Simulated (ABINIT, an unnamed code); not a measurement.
## LiTaO3 (R3c): G0W0 on several meshes in ABINIT

How does the mesh move the gap of LiTaO3 (R3c)?

Program: ABINIT 10.8.3. Level of theory: LDA and many-body steps on it, plane waves. Results are calculated unless marked as measured.

Report form: the programs' logs are mostly left out.

**1. The structure**

The structure is trigonal, space group R3c (No. 161). Conventional cell: a = 5.154 Å, b = 5.154 Å, c = 13.783 Å, α = 90.00°, β = 90.00°, γ = 120.00°. Nearest to Li lie 6 O at 2.04 to 2.31 Å. Ta has 6 O at 1.91 to 2.07 Å nearest. Nearest to O lie 2 Ta at 1.91 to 2.07 Å and 2 Li at 2.04 to 2.31 Å. Farther neighbours and most contacts between anions are not listed.

The cell and positions come from the Crystallography Open Database and are kept as given unless a step says otherwise. Spin-orbit coupling is left out unless a step names it.

**2. Empty states on the mesh, 4×4×4 mesh, 569 bands**

This step: ABINIT 10.8.3; DFT, LDA, plane waves, norm-conserving pseudopotentials.

The sums over transitions need many empty states on a uniform mesh; this step solves for them.

run.abi reads:

```
acell 3*1.0 Angstrom
rprim 
  2.576999999999 1.487831643701 4.594333333300
  -2.576999999999 1.487831643701 4.594333333300
  -0.000000000000 -2.975663287402 4.594333333300
ntypat 3
znucl 3 73 8
natom 10
typat 1 1 2 2 3 3 3 3 3 3
xred 
  0.280800000000 0.280800000000 0.280800000000
  0.780800000000 0.780800000000 0.780800000000
  0.000900000000 0.000900000000 0.000900000000
  0.500900000000 0.500900000000 0.500900000000
  0.119270000000 0.363700000000 0.726430000000
  0.726430000000 0.119270000000 0.363700000000
  0.363700000000 0.726430000000 0.119270000000
  0.226430000000 0.863700000000 0.619270000000
  0.863700000000 0.619270000000 0.226430000000
  0.619270000000 0.226430000000 0.863700000000
pp_dirpath "pseudos"
pseudos "Li.upf, Ta.upf, O.upf"
ecut 36
ngkpt 4 4 4
nshiftk 1
shiftk 0 0 0
kptopt 1
chksymbreak 0
iscf -2
irdden 1
istwfk *1
nband 569
nbdbuf 50
tolwfr 1e-09
nstep 60
prtvol 0
indata_prefix "in"
outdata_prefix "out"
tmpdata_prefix "tmp"
```

The run is started by

```console
> OMP_NUM_THREADS=1 mpirun -n 13 abinit run.abi > log
```

Wall time 5.9 min (13 MPI ranks of Arm Neoverse V2, shared host); peak memory 2.2 GiB.

Numbers from this step:

- gap: 3.817 eV
- k of the valence top: 0, 0, 0
- k of the conduction bottom: 0, 0, 0
- least direct gap: 3.817 eV
- k points computed: 13
- lowest point of the top converged band, above the valence top: 149.0610 eV

On this mesh the gap is 3.817 eV.

The density comes from a self-consistent run that is not shown.

**3. Screening, 4×4×4 mesh, 232 bands, screening to 141.5 eV**

The RPA dielectric matrix is built and inverted for each q.

This step: RPA screening on LDA, plane waves, norm-conserving pseudopotentials.

run.abi, as its differences from that of step 2:

```diff
@@ -28,10 +28,11 @@
 chksymbreak 0
-iscf -2
-irdden 1
 istwfk *1
-nband 569
-nbdbuf 50
-tolwfr 1e-09
-nstep 60
-prtvol 0
+occopt 1
+irdwfk 1
+optdriver 3
+nband 232
+ecuteps 5.2
+inclvkb 2
+awtr 1
+symchi 1
 indata_prefix "in"
```

The run is started by

```console
> OMP_NUM_THREADS=1 mpirun -n 16 abinit run.abi > log
```

It took 5 min on 16 MPI ranks; peak memory 14 GiB; 80 min of CPU time.

This step gave:

- ε∞ with local fields, on this mesh, along the program's q direction: 4.919
- the same without local fields: 5.345
- plasma frequency: 29.78 eV
- plane waves in the screening matrix: 405

Local fields lower ε∞ by 8 %.

**4. 4×4×4**

The self-energy is evaluated for the states that the input lists, and the levels follow from it, in one-shot runs by the linearised quasiparticle equation.

This step: G0W0 on LDA, plane waves, norm-conserving pseudopotentials.

run.abi, as its differences from that of step 3:

```diff
@@ -31,8 +31,15 @@
 irdwfk 1
-optdriver 3
+optdriver 4
 nband 232
+gwcalctyp 0
+ecutsigx 36
+symsigma 1
+nkptgw 1
+kptgw 
+  0.0000000000 0.0000000000 0.0000000000
+bdgw 
+  33 36
 ecuteps 5.2
-inclvkb 2
-awtr 1
-symchi 1
+irdscr 1
+ppmodel 1
 indata_prefix "in"
```

Elapsed: 9.2 s, on 16 MPI ranks; peak memory 6.5 GiB; 2.4 min of CPU time.

This step gave:

```
G0W0 gap on the points computed              : 5.720 eV
starting gap on the mesh                     : 3.817 eV
k of the valence top                         : 0, 0, 0
k of the conduction bottom                   : 0, 0, 0
Z at the valence top                         : 0.779
Z at the conduction bottom                   : 0.828
least direct G0W0 gap on the computed points : 5.720 eV
```

The gap on the mesh goes from 3.82 eV to 5.72 eV, a correction of +1.90 eV.

**5. Empty states on the mesh, 2×2×2 mesh, 254 bands**

This step: DFT, LDA, plane waves, norm-conserving pseudopotentials.

run.abi, as its differences from that of step 4:

```diff
@@ -23,3 +23,3 @@
 ecut 36
-ngkpt 4 4 4
+ngkpt 2 2 2
 nshiftk 1
@@ -28,18 +28,10 @@
 chksymbreak 0
+iscf -2
+irdden 1
 istwfk *1
-occopt 1
-irdwfk 1
-optdriver 4
-nband 232
-gwcalctyp 0
-ecutsigx 36
-symsigma 1
-nkptgw 1
-kptgw 
-  0.0000000000 0.0000000000 0.0000000000
-bdgw 
-  33 36
-ecuteps 5.2
-irdscr 1
-ppmodel 1
+nband 254
+nbdbuf 22
+tolwfr 1e-09
+nstep 60
+prtvol 0
 indata_prefix "in"
```

The run is started by

```console
> OMP_NUM_THREADS=4 mpirun -n 4 abinit run.abi > log
```

Run time: 53 s. Hardware: 4 MPI ranks; peak memory 0.55 GiB.

Numbers from this step:

```
gap                                                           : 3.817 eV
k of the valence top                                          : 0, 0, 0
k of the conduction bottom                                    : 0, 0, 0
least direct gap                                              : 3.817 eV
k points computed                                             : 4
lowest point of the top converged band, above the valence top : 80.1664 eV
```

On this mesh the gap is 3.817 eV.

**6. Screening, 2×2×2 mesh, 232 bands, screening to 141.5 eV**

This step: RPA screening on LDA, plane waves, norm-conserving pseudopotentials.

run.abi, as its differences from that of step 5:

```diff
@@ -28,10 +28,11 @@
 chksymbreak 0
-iscf -2
-irdden 1
 istwfk *1
-nband 254
-nbdbuf 22
-tolwfr 1e-09
-nstep 60
-prtvol 0
+occopt 1
+irdwfk 1
+optdriver 3
+nband 232
+ecuteps 5.2
+inclvkb 2
+awtr 1
+symchi 1
 indata_prefix "in"
```

The run is started by

```console
> OMP_NUM_THREADS=1 mpirun -n 16 abinit run.abi > log
```

Run time: 27 s. Hardware: 16 MPI ranks; peak memory 6.2 GiB.

Numbers from this step:

```yaml
eps_infinity_with_local_fields_on_this_mesh_along_the_program_s_q_direction: 5.258
the_same_without_local_fields: 5.715
plasma_frequency: 29.78 eV
plane_waves_in_the_screening_matrix: 405
```

**7. 2×2×2**

This step: G0W0 on LDA, plane waves, norm-conserving pseudopotentials.

run.abi, as its differences from that of step 6:

```diff
@@ -31,8 +31,15 @@
 irdwfk 1
-optdriver 3
+optdriver 4
 nband 232
+gwcalctyp 0
+ecutsigx 36
+symsigma 1
+nkptgw 1
+kptgw 
+  0.0000000000 0.0000000000 0.0000000000
+bdgw 
+  33 36
 ecuteps 5.2
-inclvkb 2
-awtr 1
-symchi 1
+irdscr 1
+ppmodel 1
 indata_prefix "in"
```

Run time: 4.5 s. Hardware: 16 MPI ranks; peak memory 3.2 GiB; 69 s of CPU time.

Numbers from this step:

```
G0W0 gap on the points computed              : 5.653 eV
starting gap on the mesh                     : 3.817 eV
k of the valence top                         : 0, 0, 0
k of the conduction bottom                   : 0, 0, 0
Z at the valence top                         : 0.784
Z at the conduction bottom                   : 0.833
least direct G0W0 gap on the computed points : 5.653 eV
```

Against G0W0 in ABINIT (4×4×4 mesh, 232 bands, screening to 141.5 eV, Godby-Needs plasmon pole), the gap moves by −0.067 eV.

**8. Side by side**

Times are wall times on 16 MPI ranks of Arm Neoverse V2, shared host, good to a factor of about two. A run's time includes the screening step that it read.

| run | mesh | bands | screening cutoff (eV) | DFT gap (eV) | gap on the mesh (eV) | direct (eV) | ε∞ used | time |
| --- | --- | --- | --- | --- | --- | --- | --- | --- |
| 4×4×4 | 4×4×4 | 232 | 141.5 | 3.817 | 5.720 | 5.720 | 4.92 | 5.1 min |
| 2×2×2 | 2×2×2 | 232 | 141.5 | 3.817 | 5.653 | 5.653 | 5.26 | 32 s |

**9. Results**

```yaml
4x4x4: 5.720 eV
2x2x2: 5.653 eV
known_limits: not at the basis limit; no spin-orbit coupling; coarse k mesh
```

**Reading.** 2×2×2: −0.067 eV against 4×4×4. Bands and cutoff are finite, so the gap is not at the basis limit. The miss can reach some tenths of an eV and take either sign; the mesh is an error of its own. In the G0W0 runs levels were corrected at 1 k point alone, so a gap called «on the mesh» is the least over those, and an edge elsewhere would be missed. The many-body steps are scalar-relativistic: spin-orbit coupling is not in them.

[Paths, hosts, dates, memory and timing lines, banners, echoed tables and standing remarks are left out of the program output.]

[Logs are printed without paths, hosts, clocks, repeated set-up lines and the standing remarks that a program may print on its own settings, such as how far it seeks lower states.]

[Runs of the session that timed out or met a known fault of the program may be left out.]

[Hosts, paths, dates, database ids (printed as entryN), source tags and the programs' standing remarks are cut or masked in the printed files.]

[G0W0 gaps are taken among the corrected bands and points alone; a level outside them can change the order at an edge.]

[Where the unnamed code stands beside ABINIT at settings called matched, ABINIT's density can come from a denser mesh and the files from another edition; pairs whose starting gaps differed by over 0.03 eV were left out, so agreement reads better than it is.]
